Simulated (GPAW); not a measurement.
# Core-hole calculation of the S K edge in TaS2 (R-3m), part 2 of 2

What does one-electron theory with a core hole give for the S K edge of TaS2 (R-3m)?

GPAW 26.7.0; X-ray absorption from dipole matrix elements to empty bands, plane-wave PAW LDA.

So far. Step 5 (Spectrum with XCH, S atom 2): Main maxima below 24 eV (height): 1.1 eV (1.10), 3.6 eV (1.79), 6.4 eV (1.17), 9.8 eV (1.40), 16.6 eV (0.91) and 21.6 eV (0.94).  Step 5 (Spectrum with XCH, S atom 2): The total-energy difference is 2473.55 eV. One term is added: -16.82 eV, since the hole is spin-paired here and a spin-polarised one costs that much less in the free atom (computed apart). The photon energy is then 2456.73 eV.

The database entry behind the starting cell has ideal inner coordinates that were not refined, so it need not match the best structure at ambient conditions.

## Step 7: Spectrum with XCH, S atom 2

A smaller cell brings the holes closer; here they are 3.3 Å apart.

Changed against the first core-hole run: supercell atoms from 9 to 3; the field's mesh follows (4×4×4 to 7×7×7).

xas.py reads:

```python
import numpy as np
from ase import Atoms
from ase.parallel import parprint, paropen
from gpaw import GPAW, PW, FermiDirac, Mixer, MixerDif, setup_paths
from gpaw.test import gen
setup_paths.insert(0, '.')
gen('S', name='fch1s', xcname='LDA', corehole=(1, 0, 1), write_xml=True)
from gpaw.mpi import world
world.barrier()

atoms = Atoms('TaS2',
    cell=[[3.32, 0, 0],
     [-1.66, -2.87520434, 0],
     [0, 1.91680289, -6.09666667]],
    scaled_positions=[[0, 0, 0],
     [0.25, 0.5, 0.75],
     [0.75, 0.5, 0.25]],
    pbc=True)
atoms.calc = calc = GPAW(legacy_gpaw=True, mode=PW(430, force_complex_dtype=True), xc='LDA', setups={1: 'fch1s'},
    kpts={'size': (7, 7, 7), 'gamma': True}, occupations=FermiDirac(0.1),
    charge=-1, mixer=Mixer(0.1, 5, 50), maxiter=150,
    convergence={'density': 0.0001, 'eigenstates': 1e-6}, txt='scf.txt')
energy = atoms.get_potential_energy() + calc.get_reference_energy()
ef = calc.get_fermi_level()
out = dict(energy=energy, fermi=ef, forces=atoms.get_forces().tolist())
parprint(f'all-electron energy {energy:.4f} eV, Fermi level {ef:.4f} eV')
ev = np.array([[calc.get_eigenvalues(k, s) for k in range(len(calc.get_ibz_k_points()))] for s in range(calc.get_number_of_spins())])
out['homo'], out['lumo'], out['counts'] = ev[ev < ef].max(), ev[ev > ef].min(), sorted(set((ev < ef).sum((0, 2)).tolist()))
out['filled'] = (ev[:, 0] < ef).sum(1).tolist()

from ase.units import Ha
from gpaw.xas import dipole_matrix_elements
nb = int(calc.get_number_of_electrons() / 2) + 43
top = nb
nscf = calc.fixed_density(kpts={'size': (9, 9, 9), 'gamma': True},
    convergence={'eigenstates': 1.0}, txt='nscf.txt')
nscf.diagonalize_full_hamiltonian(nbands=nb)
cell = atoms.cell.array
ops = [cell.T @ U.T @ np.linalg.inv(cell.T) for U in nscf.wfs.kd.symmetry.op_scc]
E = np.arange(-6, 34, 0.1)
fwhm = np.interp(E, [4, 25], [0.9, 3.5])
Y, X, zero, highest = 0, 0, 1e9, 1e9
for spin in range(nscf.get_number_of_spins()):
    wfs = nscf.wfs
    mine = wfs.bd.get_slice()  # this rank's bands
    A = dipole_matrix_elements(wfs.setups[1])
    eps = np.zeros((wfs.kd.nibzkpts, nb))
    d = np.zeros((3, A.shape[1], wfs.kd.nibzkpts, nb), complex)
    for kpt in wfs.kpt_u:
        if kpt.s == spin and 1 in kpt.P_ani:
            eps[kpt.k, mine] = kpt.eps_n * Ha
            d[:, :, kpt.k, mine] = (kpt.weight * wfs.nspins / 2) ** 0.5 * np.inner(A, kpt.P_ani[1])
    world.sum(eps)
    world.sum(d)
    T = np.einsum('amkn,bmkn->abkn', d, d.conj()).real
    T = sum(np.einsum('ai,ijkn,bj->abkn', R, T, R) for R in ops) / len(ops)
    empty = eps > ef
    zero, highest = min(zero, eps[empty].min()), min(highest, eps[:, top - 1].min())
    lines = [(eps, T, empty)] if spin == 0 else lines + [(eps, T, empty)]
for eps, T, empty in lines:
    f = np.einsum('aakn->akn', T).reshape(3, -1)
    x = eps.ravel() - zero
    w = np.interp(x, E, fwhm) / 2.35482
    g = np.exp(-0.5 * ((E[:, None] - x) / w) ** 2) / (w * (2 * np.pi) ** 0.5)
    Y = Y + (f * empty.ravel()) @ g.T
    X = X + (f * ~empty.ravel()) @ g.T
out.update(E=E.round(2).tolist(), xas=Y.tolist(), xes=X.tolist(), zero=zero, valid=highest - zero, nk=len(eps), nb=nb)
for i in range(0, len(E), 10):
    parprint(f'{E[i]:7.2f}', *(f'{v:10.3e}' for v in Y[:, i]))
import json
with paropen('out.json', 'w') as f:
    json.dump(out, f)
```

Launch:

```console
> OMP_NUM_THREADS=1 mpirun -n 4 gpaw python xas.py
```

Run time: 1.8 min. Hardware: 4 MPI ranks of Intel Xeon 6975P-C (Granite Rapids), shared host; peak memory 0.41 GiB; 7.2 min of CPU time.

These settings depart from the first run's and aren't meant as converged.

The scaled spectrum changes by 20 % r.m.s. Another feature, at 8.6 eV (1.61), becomes the highest below 16 eV; the one at 3.6 eV (1.79) is now at 3.3 eV (1.21).

```csv
E (eV),first run,this run
-2.0,0.00,0.00
-0.5,0.10,0.10
1.0,1.10,1.00
2.5,0.68,0.78
4.0,1.49,1.20
5.5,0.86,1.45
7.0,0.99,0.97
8.5,1.28,1.60
10.0,1.39,1.40
11.5,1.13,0.88
13.0,0.79,0.64
14.5,0.69,0.71
16.0,0.88,0.90
17.5,0.88,0.85
19.0,0.87,0.88
20.5,0.92,0.96
22.0,0.94,0.94
23.5,0.83,0.76
25.0,0.69,0.65
26.5,0.68,0.70
28.0,0.77,0.76
29.5,0.86,0.84
31.0,0.96,0.95
```

## Step 8: What the core hole does

Both curves are counted from their own zero, so only the shift of weight within the empty states shows.

```csv
E (eV),no hole,XCH
-2.0,0.00,0.00
-1.0,0.00,0.00
0.0,0.38,0.52
1.0,1.22,1.10
2.0,0.94,0.76
3.0,0.60,1.08
4.0,1.61,1.49
5.0,0.93,0.85
6.0,0.78,1.06
7.0,1.21,0.99
8.0,0.97,1.09
9.0,1.15,1.35
10.0,1.32,1.39
11.0,1.36,1.24
12.0,1.29,1.02
13.0,1.02,0.79
14.0,0.78,0.68
15.0,0.71,0.75
16.0,0.81,0.88
17.0,0.90,0.91
18.0,0.86,0.86
19.0,0.84,0.87
20.0,0.87,0.91
21.0,0.90,0.93
22.0,0.91,0.94
23.0,0.89,0.88
24.0,0.82,0.78
25.0,0.72,0.69
26.0,0.65,0.67
27.0,0.63,0.71
28.0,0.66,0.77
29.0,0.69,0.83
30.0,0.73,0.89
31.0,0.77,0.96
32.0,0.83,1.04
```

With each curve scaled to its own mean, the area from −2 to 6 eV with the hole is 6.3 against 6.0, and the centre of weight from −1 to 20 eV moves by -0.1 eV (first and strongest maxima below 20 eV: 1.1 eV (1.22), 4.1 eV (1.61) and 11.2 eV (1.36) without the hole, 1.1 eV (1.10), 3.6 eV (1.79), 6.4 eV (1.17) and 9.8 eV (1.40) with it); the shape changes all the same, by 18 % r.m.s.

## Step 9: What came out

* absorber and edge: S K, atom 2 of the ground-state input (counted from 1)
* surroundings: 3 Ta at 2.45 Å (pyramidal, site symmetry 3m)
* highest intensity below 16 eV: 3.6 eV above the zero, height 1.79
* photon energy of the zero, with the added terms: 2456.7 eV (raw 2473.6 eV; LDA puts this hole about 9 eV below PBE, itself good to a few eV)

What this shows: The S K edge of atom 2, with 3 Ta at 2.45 Å (pyramidal, site symmetry 3m), has its highest intensity of the first 16 eV at 3.6 eV above the zero, near 2460 eV in photon energy (LDA puts this hole about 9 eV below PBE, itself good to a few eV), 1.8 times the mean level of the first 20 eV (Gaussian full width 0.9 eV up to 4 eV, rising linearly to 3.5 eV at 25 eV). With each curve scaled to its own mean, the area from −2 to 6 eV with the hole is 6.3 against 6.0, and the centre of weight from −1 to 20 eV moves by -0.1 eV (first and strongest maxima below 20 eV: 1.1 eV (1.22), 4.1 eV (1.61) and 11.2 eV (1.36) without the hole, 1.1 eV (1.10), 3.6 eV (1.79), 6.4 eV (1.17) and 9.8 eV (1.40) with it); the shape changes all the same, by 18 % r.m.s. A cell with holes 3.3 Å apart changes the curve by 20 % r.m.s. (19 % after the best shift). At the S K edge of atom 2 polarisation matters most near 3.5 eV, where the curves differ by 1.3 on this scale. The primitive cell holds an odd number of electrons, so a spin-paired run has to come out metallic; that is right for a metal, but some such compounds are magnetic or distorted insulators. The holes are only 5.8 Å apart, so the shape is probably not converged with cell size; no larger cell was run here. The mesh is coarse (0.26 Å⁻¹ between points), so small maxima may be mesh ripples. The structure is a published determination, not relaxed.

[Logs are printed without paths, hosts, clocks, repeated set-up lines and the standing remarks that a program may print on its own settings, such as how far it seeks lower states.]

[Hosts, paths, dates, database ids (printed as entryN), source tags and the programs' standing remarks are cut or masked in the printed files.]

[Lists of maxima count a maximum above −3 eV only where it reaches 4 % of the highest in the window and stands out from its surroundings by 2 % of it (1.5 % where it reaches 55 %); shoulders and weaker maxima are passed over, and of the rest the first, up to two pre-edge ones and the few strongest are named.]
